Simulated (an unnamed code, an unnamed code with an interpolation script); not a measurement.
Planning a run of the unnamed code on Na3Sb (P6_3/mmc). The input:

```yaml
crystal:
  lattice:
    - [5.355, 0.0, 0.0]
    - [-2.6775, 4.6375660373, 0.0]
    - [0.0, 0.0, 9.496]
  atoms:
    - { symbol: Na, position: [0.0, 0.0, 0.25] }
    - { symbol: Na, position: [0.0, 0.0, 0.75] }
    - { symbol: Na, position: [0.3333333333, 0.6666666667, 0.583] }
    - { symbol: Na, position: [0.6666666667, 0.3333333333, 0.083] }
    - { symbol: Na, position: [0.3333333333, 0.6666666667, 0.917] }
    - { symbol: Na, position: [0.6666666667, 0.3333333333, 0.417] }
    - { symbol: Sb, position: [0.3333333333, 0.6666666667, 0.25] }
    - { symbol: Sb, position: [0.6666666667, 0.3333333333, 0.75] }
kpoints:
  mp_grid: { grid: [6, 6, 2] }
hamiltonian:
  xc: lda
  pseudopotentials: { kind: paw, paw: { folder: soft_1 }, xc_functional: pbe }
scf:
  occupations: { method: fixed }
gw:
  n_empty_bands: 793
  ecut_chi: 130.0
  qp_bands: [v6, c2]
  screening: { model: contour_deformation }
```

```sh
dft run input.yaml --threads 2 --pin off --max-ram 92160MiB --backend cuda --events-out ev --progress --plain --runs-dir out --devices 1 --max-vram 13GiB
```

**Question.** How long will it take on 1 × NVIDIA H100 80GB HBM3 (shared by 6 runs) with 2 threads of AMD EPYC 7R13 (Zen 3), shared host, and how much memory?

It took 2.2 min; on shared hardware allow 67 s to 4.4 min. Peak host memory was 2.6 GiB. The sizes that set the cost: 4585 plane waves a state, 14 irreducible k points, 835 bands summed, 761 plane waves in the screening and 8 SCF cycles.

The screening grows as filled bands × empty bands × pairs of k points, times the square of the screening basis for the matrix.

[Paths, hosts, dates, memory and timing lines, banners, echoed tables and standing remarks are left out of the program output.]

[Logs are printed without paths, hosts, clocks, repeated set-up lines and the standing remarks that a program may print on its own settings, such as how far it seeks lower states.]

[Runs of the session that timed out or met a known fault of the program may be left out.]

[Hosts, paths, dates, database ids (printed as entryN), source tags and the programs' standing remarks are cut or masked in the printed files.]
